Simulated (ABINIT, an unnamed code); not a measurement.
# Quasiparticle gap of RbCaH3 (Pm-3m) in ABINIT, part 2 of 2

Aim: the G0W0 gap of RbCaH3 (Pm-3m) on LDA, step by step.

ABINIT 10.8.3.22 (patched build); LDA and many-body steps on it, plane waves. Known limits of the many-body steps: not at the basis limit; no spin-orbit coupling; coarse k mesh.

So far. Step 2 (Ground state): The gap is direct, at (0.500, 0.500, 0.000). Step 3 (Empty states on the mesh, 2×2×2 mesh, 179 bands): On this mesh the gap is 2.932 eV.

## (4) Screening, 2×2×2 mesh, 163 bands, screening to 176.9 eV

The RPA dielectric matrix is built and inverted for each q.

This step: RPA screening on LDA, plane waves, norm-conserving pseudopotentials.

run.abi reads:

```
acell 3*1.0 Angstrom
rprim 
  4.547000000000 0.000000000000 0.000000000000
  0.000000000000 4.547000000000 0.000000000000
  0.000000000000 0.000000000000 4.547000000000
ntypat 3
znucl 37 20 1
natom 5
typat 1 2 3 3 3
xred 
  0.000000000000 0.000000000000 0.000000000000
  0.500000000000 0.500000000000 0.500000000000
  0.000000000000 0.500000000000 0.500000000000
  0.500000000000 0.000000000000 0.500000000000
  0.500000000000 0.500000000000 0.000000000000
pp_dirpath "pseudos"
pseudos "Rb.upf, Ca.upf, H.upf"
ecut 31
ngkpt 2 2 2
nshiftk 1
shiftk 0 0 0
kptopt 1
chksymbreak 0
istwfk *1
occopt 1
irdwfk 1
optdriver 3
nband 163
ecuteps 6.5
inclvkb 2
awtr 1
symchi 1
indata_prefix "in"
outdata_prefix "out"
tmpdata_prefix "tmp"
```

Command:

```sh
abinit run.abi > log
```

Numbers of over 12 decimals in the logs are rounded to 6 here.

What it wrote:

```text
.Version 10.8.3.22 of ABINIT. v10.8.2 released Aug 2026.

 Symmetries : space group Pm -3 m (#221); Bravais cP (primitive cubic)
[... echo of the input left out ...]
== DATASET  1 ==================================================================
-   mpi_nproc: 1, omp_nthreads: -1 (-1 if OMP is not activated)

--- !DatasetInfo
iteration_state: {dtset: 1, }
dimensions: {natom: 5, nkpt: 4, mband: 163, nsppol: 1, nspinor: 1, nspden: 1, mpw: 5248, }
cutoff_energies: {ecut:  31.0, pawecutdg:  -1.0, }
electrons: {nelect:   2.20000000E+01, charge:   0.00000000E+00, occopt:   1.00000000E+00, tsmear:   1.00000000E-02, }

 SCREENING: Calculation of the susceptibility and dielectric matrices

 Based on a program developped by R.W. Godby, V. Olevano, G. Onida, and L. Reining.
 Incorporated in ABINIT by V. Olevano, G.-M. Rignanese, and M. Torrent.
.Using double precision arithmetic ; gwpc =  8

[... cell and pseudopotentials left out ...]
--------------------------------------------------------------------------------

 ==== K-mesh for the wavefunctions ====
 Number of points in the irreducible wedge :     4
[... list of points left out ...]
 Together with 48 symmetry operations and time-reversal symmetry
 yields     8 points in the full Brillouin Zone.

 ==== Q-mesh for the screening function ====
 Number of points in the irreducible wedge :     4
[... list of points left out ...]
 Together with 48 symmetry operations and time-reversal symmetry
 yields     8 points in the full Brillouin Zone.

 setmesh: FFT mesh size selected  =    32x   32x   32
          total number of points  =        32768

 vcoul_init : cutoff-mode = AUXILIARY_FUNCTION
 q-points for optical limit:   1
     1)      0.000010    0.000020    0.000030

- screening: taking advantage of time-reversal symmetry
- Maximum band index for partially occupied states nbvw = 11
- Remaining bands to be divided among processors   nbcw = 152
- Number of bands treated by each node ~152

 Number of electrons calculated from density =   22.0000; Expected =   22.0000
 average of density, n =  0.034678
 r_s =    1.9023
 omega_plasma =   17.9631 [eV]

 calculating chi0 at frequencies [eV] :
  1    0.000000E+00    0.000000E+00
  2    0.000000E+00    1.796310E+01

--------------------------------------------------------------------------------
  q-point number  1        q = ( 0.000000, 0.000000, 0.000000) [r.l.u.]
--------------------------------------------------------------------------------
[... chi0 elements left out ...]
 For q-point:  0.000010 0.000020 0.000030
  dielectric constant =   3.8088
  dielectric constant without local fields =   4.2918

  Average fulfillment of the sum rule on Im[epsilon] for q-point    1 :     79.25  [%]
[... wings left out ...]
  q-point number  2        q = ( 0.500000, 0.000000, 0.000000) [r.l.u.]
--------------------------------------------------------------------------------
[... chi0 elements left out ...]
  Average fulfillment of the sum rule on Im[epsilon] for q-point    2 :     82.98  [%]

 [... 2 further q-points ...]
```

Numbers from this step:

```yaml
eps_infinity_with_local_fields_on_this_mesh_along_the_program_s_q_direction: 3.809
the_same_without_local_fields: 4.292
plasma_frequency: 17.96 eV
plane_waves_in_the_screening_matrix: 485
```

Local fields lower ε∞ by 11 %. On a Γ-centred mesh this coarse the value itself is usually too large, while a short band sum pulls it down.

## (5) Self-energy, 2×2×2 mesh, 163 bands, screening to 176.9 eV

The self-energy is evaluated for the states that the input lists, and the levels follow from it, in one-shot runs by the linearised quasiparticle equation.

This step: G0W0 on LDA, plane waves, norm-conserving pseudopotentials.

Edit run.abi of step 4 so:

```diff
@@ -26,8 +26,17 @@
 irdwfk 1
-optdriver 3
+optdriver 4
 nband 163
+gwcalctyp 0
+ecutsigx 31
+symsigma 1
+nkptgw 2
+kptgw 
+  0.5000000000 0.5000000000 0.0000000000
+  0.0000000000 0.0000000000 0.0000000000
+bdgw 
+  10 14
+  10 14
 ecuteps 6.5
-inclvkb 2
-awtr 1
-symchi 1
+irdscr 1
+ppmodel 1
 indata_prefix "in"
```

Command:

```sh
abinit run.abi > log
```

What it wrote:

```text
.Version 10.8.3.22 of ABINIT. v10.8.2 released Aug 2026.

 Symmetries : space group Pm -3 m (#221); Bravais cP (primitive cubic)
[... echo of the input left out ...]
== DATASET  1 ==================================================================
-   mpi_nproc: 1, omp_nthreads: -1 (-1 if OMP is not activated)

--- !DatasetInfo
iteration_state: {dtset: 1, }
dimensions: {natom: 5, nkpt: 4, mband: 163, nsppol: 1, nspinor: 1, nspden: 1, mpw: 5248, }
cutoff_energies: {ecut:  31.0, pawecutdg:  -1.0, }
electrons: {nelect:   2.20000000E+01, charge:   0.00000000E+00, occopt:   1.00000000E+00, tsmear:   1.00000000E-02, }

 SIGMA: Calculation of the GW corrections

 Based on a program developped by R.W. Godby, V. Olevano, G. Onida, and L. Reining.
 Incorporated in ABINIT by V. Olevano, G.-M. Rignanese, and M. Torrent.
.Using double precision arithmetic ; gwpc =  8

[... cell and pseudopotentials left out ...]
--------------------------------------------------------------------------------

 ==== K-mesh for the wavefunctions ====
 Number of points in the irreducible wedge :     4
[... list of points left out ...]
 Together with 48 symmetry operations and time-reversal symmetry
 yields     8 points in the full Brillouin Zone.

 ==== Q-mesh for screening function ====
 Number of points in the irreducible wedge :     4
[... list of points left out ...]
 Together with 48 symmetry operations and time-reversal symmetry
 yields     8 points in the full Brillouin Zone.

 vcoul_init : cutoff-mode = AUXILIARY_FUNCTION
 q-points for optical limit:   1
     1)      0.000010    0.000020    0.000030
 setmesh: FFT mesh size selected  =    45x   45x   45
          total number of points  =        91125

 Number of electrons calculated from density =   22.0000; Expected =   22.0000
 average of density, n =  0.034678
 r_s =    1.9023
 omega_plasma =   17.9631 [eV]

 === KS Band Gaps ===
  >>>> For spin  1
   Minimum direct gap =   2.9320 [eV], located at k-point      :   0.5000  0.5000  0.0000
   Fundamental gap    =   2.9320 [eV], Top of valence bands at :   0.5000  0.5000  0.0000
                                       Bottom of conduction at :   0.5000  0.5000  0.0000
 SIGMA fundamental parameters:
 PLASMON POLE MODEL  1
 number of plane-waves for SigmaX                 5185
 number of plane-waves for SigmaC and W            485
 number of plane-waves for wavefunctions          5185
 number of bands                                   163
 number of independent spin polarizations            1
 number of spinorial components                      1
 number of k-points in IBZ                           4
 number of q-points in IBZ                           4
 number of symmetry operations                      48
 number of k-points in BZ                            8
 number of q-points in BZ                            8
 number of frequencies for dSigma/dE                 9
 frequency step for dSigma/dE [eV]                0.25
 number of omega for Sigma on real axis              0
 max omega for Sigma on real axis  [eV]           0.00
 zcut for avoiding poles [eV]                     0.10

 EPSILON^-1 parameters (SCR file):
 dimension of the eps^-1 matrix on file            485
 dimension of the eps^-1 matrix used               485
 number of plane-waves for wavefunctions          5185
 number of bands                                   163
 number of q-points in IBZ                           4
 number of frequencies                               2
 number of real frequencies                          1
 number of imag frequencies                          1

 matrix elements of self-energy operator (all in [eV])

 Perturbative Calculation

--- !SelfEnergy_ee
iteration_state: {dtset: 1, }
kpoint     : [   0.500,    0.500,    0.000, ]
spin       : 1
KS_gap     :    2.932
QP_gap     :    5.451
Delta_QP_KS:    2.519
data: !SigmaeeData |
     Band     E0 <VxcDFT>   SigX SigC(E0)      Z dSigC/dE  Sig(E)    E-E0       E
       10  -0.178 -10.559 -14.030   1.782   0.775  -0.290 -11.869  -1.310  -1.487
       11  -0.178 -10.559 -14.030   1.782   0.775  -0.290 -11.869  -1.310  -1.487
       12   2.754  -8.603  -3.729  -3.399   0.820  -0.220  -7.394   1.209   3.964
       13   4.654 -11.039  -4.859  -3.923   0.799  -0.251  -9.235   1.803   6.458
       14   4.654 -11.039  -4.859  -3.923   0.799  -0.251  -9.235   1.803   6.458

--- !SelfEnergy_ee
iteration_state: {dtset: 1, }
kpoint     : [   0.000,    0.000,    0.000, ]
spin       : 1
KS_gap     :    6.262
QP_gap     :    9.549
Delta_QP_KS:    3.287
data: !SigmaeeData |
     Band     E0 <VxcDFT>   SigX SigC(E0)      Z dSigC/dE  Sig(E)    E-E0       E
       10  -0.543 -10.628 -13.684   1.672   0.772  -0.295 -11.696  -1.069  -1.612
       11  -0.543 -10.628 -13.684   1.672   0.772  -0.295 -11.696  -1.069  -1.612
       12   5.719 -13.158  -5.920  -4.379   0.776  -0.289 -10.940   2.218   7.937
       13   5.719 -13.158  -5.920  -4.379   0.776  -0.289 -10.940   2.218   7.937
       14   5.719 -13.158  -5.920  -4.379   0.776  -0.289 -10.940   2.218   7.937

== END DATASET(S) ==============================================================
================================================================================

 -outvars: echo values of variables after computation  --------
           etotal      0.0000000000E+00
            nband         163
             nkpt           4
          spgroup         221
 [... the other variables as echoed above ...]

 Calculation completed.
```

Hardware: 1 MPI rank.

Numbers from this step:

```
G0W0 gap on the points computed              : 5.451 eV
starting gap on the mesh                     : 2.932 eV
k of the valence top                         : 0.5, 0.5, 0
k of the conduction bottom                   : 0.5, 0.5, 0
Z at the valence top                         : 0.775
Z at the conduction bottom                   : 0.82
least direct G0W0 gap on the computed points : 5.451 eV
```

The gap on the mesh goes from 2.93 eV to 5.45 eV, a correction of +2.52 eV.

Limits: finite bands, cutoff and mesh; no spin-orbit coupling; coarse k mesh. v1 is the top filled band, c1 the lowest empty one. Levels before and after the correction, in eV, zero at the valence-band top of each column:

```tsv
	conduction bottom	valence top
Kohn-Sham	2.93	0.00
G0W0	5.45	0.00
```

```tsv
	level	energy (eV)
Kohn-Sham	(0.5 0.5 0) v2-v1	0.000
Kohn-Sham	(0.5 0.5 0) c1	2.932
Kohn-Sham	(0.5 0.5 0) c2-c3	4.832
G0W0	(0.5 0.5 0) v2-v1	0.000
G0W0	(0.5 0.5 0) c1	5.451
G0W0	(0.5 0.5 0) c2-c3	7.945
```

## (7) Outcome

```yaml
lda_gap: 2.93 eV, direct
g0w0_gap_on_the_mesh: 5.45 eV
gw_settings: 2×2×2 mesh, 163 bands, screening to 176.9 eV, Godby-Needs plasmon pole
known_limits: not at the basis limit; no spin-orbit coupling; coarse k mesh
```

In words: G0W0 moves the gap on the mesh from 2.93 eV to 5.45 eV (+2.52 eV), with Z of 0.78 and 0.82 at the edges. Local fields lower the RPA ε∞ on this mesh from 4.29 to 3.81; a Γ-centred mesh this coarse tends to raise both, most where the direct gap is narrow, while a short band sum lowers them. Only 2 of the mesh's irreducible points were corrected, so a valley elsewhere could overtake. The dearest step here is «empty states on the mesh». Bands and cutoff are finite, so the gap is not at the basis limit. The miss can reach some tenths of an eV and take either sign; the mesh is an error of its own. In the G0W0 run levels were corrected at 2 k points alone, so a gap called «on the mesh» is the least over those, and an edge elsewhere would be missed. The 2×2×2 mesh is coarse for this cell, which bears on the long-range parts of exchange and screening. This is the ideal cubic cell; many perovskites, halides above all, are cubic only on average, and local tilts or off-centring can widen the gap. The many-body steps are scalar-relativistic: spin-orbit coupling is not in them.

[Paths, hosts, dates, memory and timing lines, banners, echoed tables and standing remarks are left out of the program output.]

[Logs are printed without paths, hosts, clocks, repeated set-up lines and the standing remarks that a program may print on its own settings, such as how far it seeks lower states.]

[Runs of the session that timed out or met a known fault of the program may be left out.]

[Hosts, paths, dates, database ids (printed as entryN), source tags and the programs' standing remarks are cut or masked in the printed files.]

[G0W0 gaps are taken among the corrected bands and points alone; a level outside them can change the order at an edge.]

[Where the unnamed code stands beside ABINIT at settings called matched, ABINIT's density can come from a denser mesh and the files from another edition; pairs whose starting gaps differed by over 0.03 eV were left out, so agreement reads better than it is.]
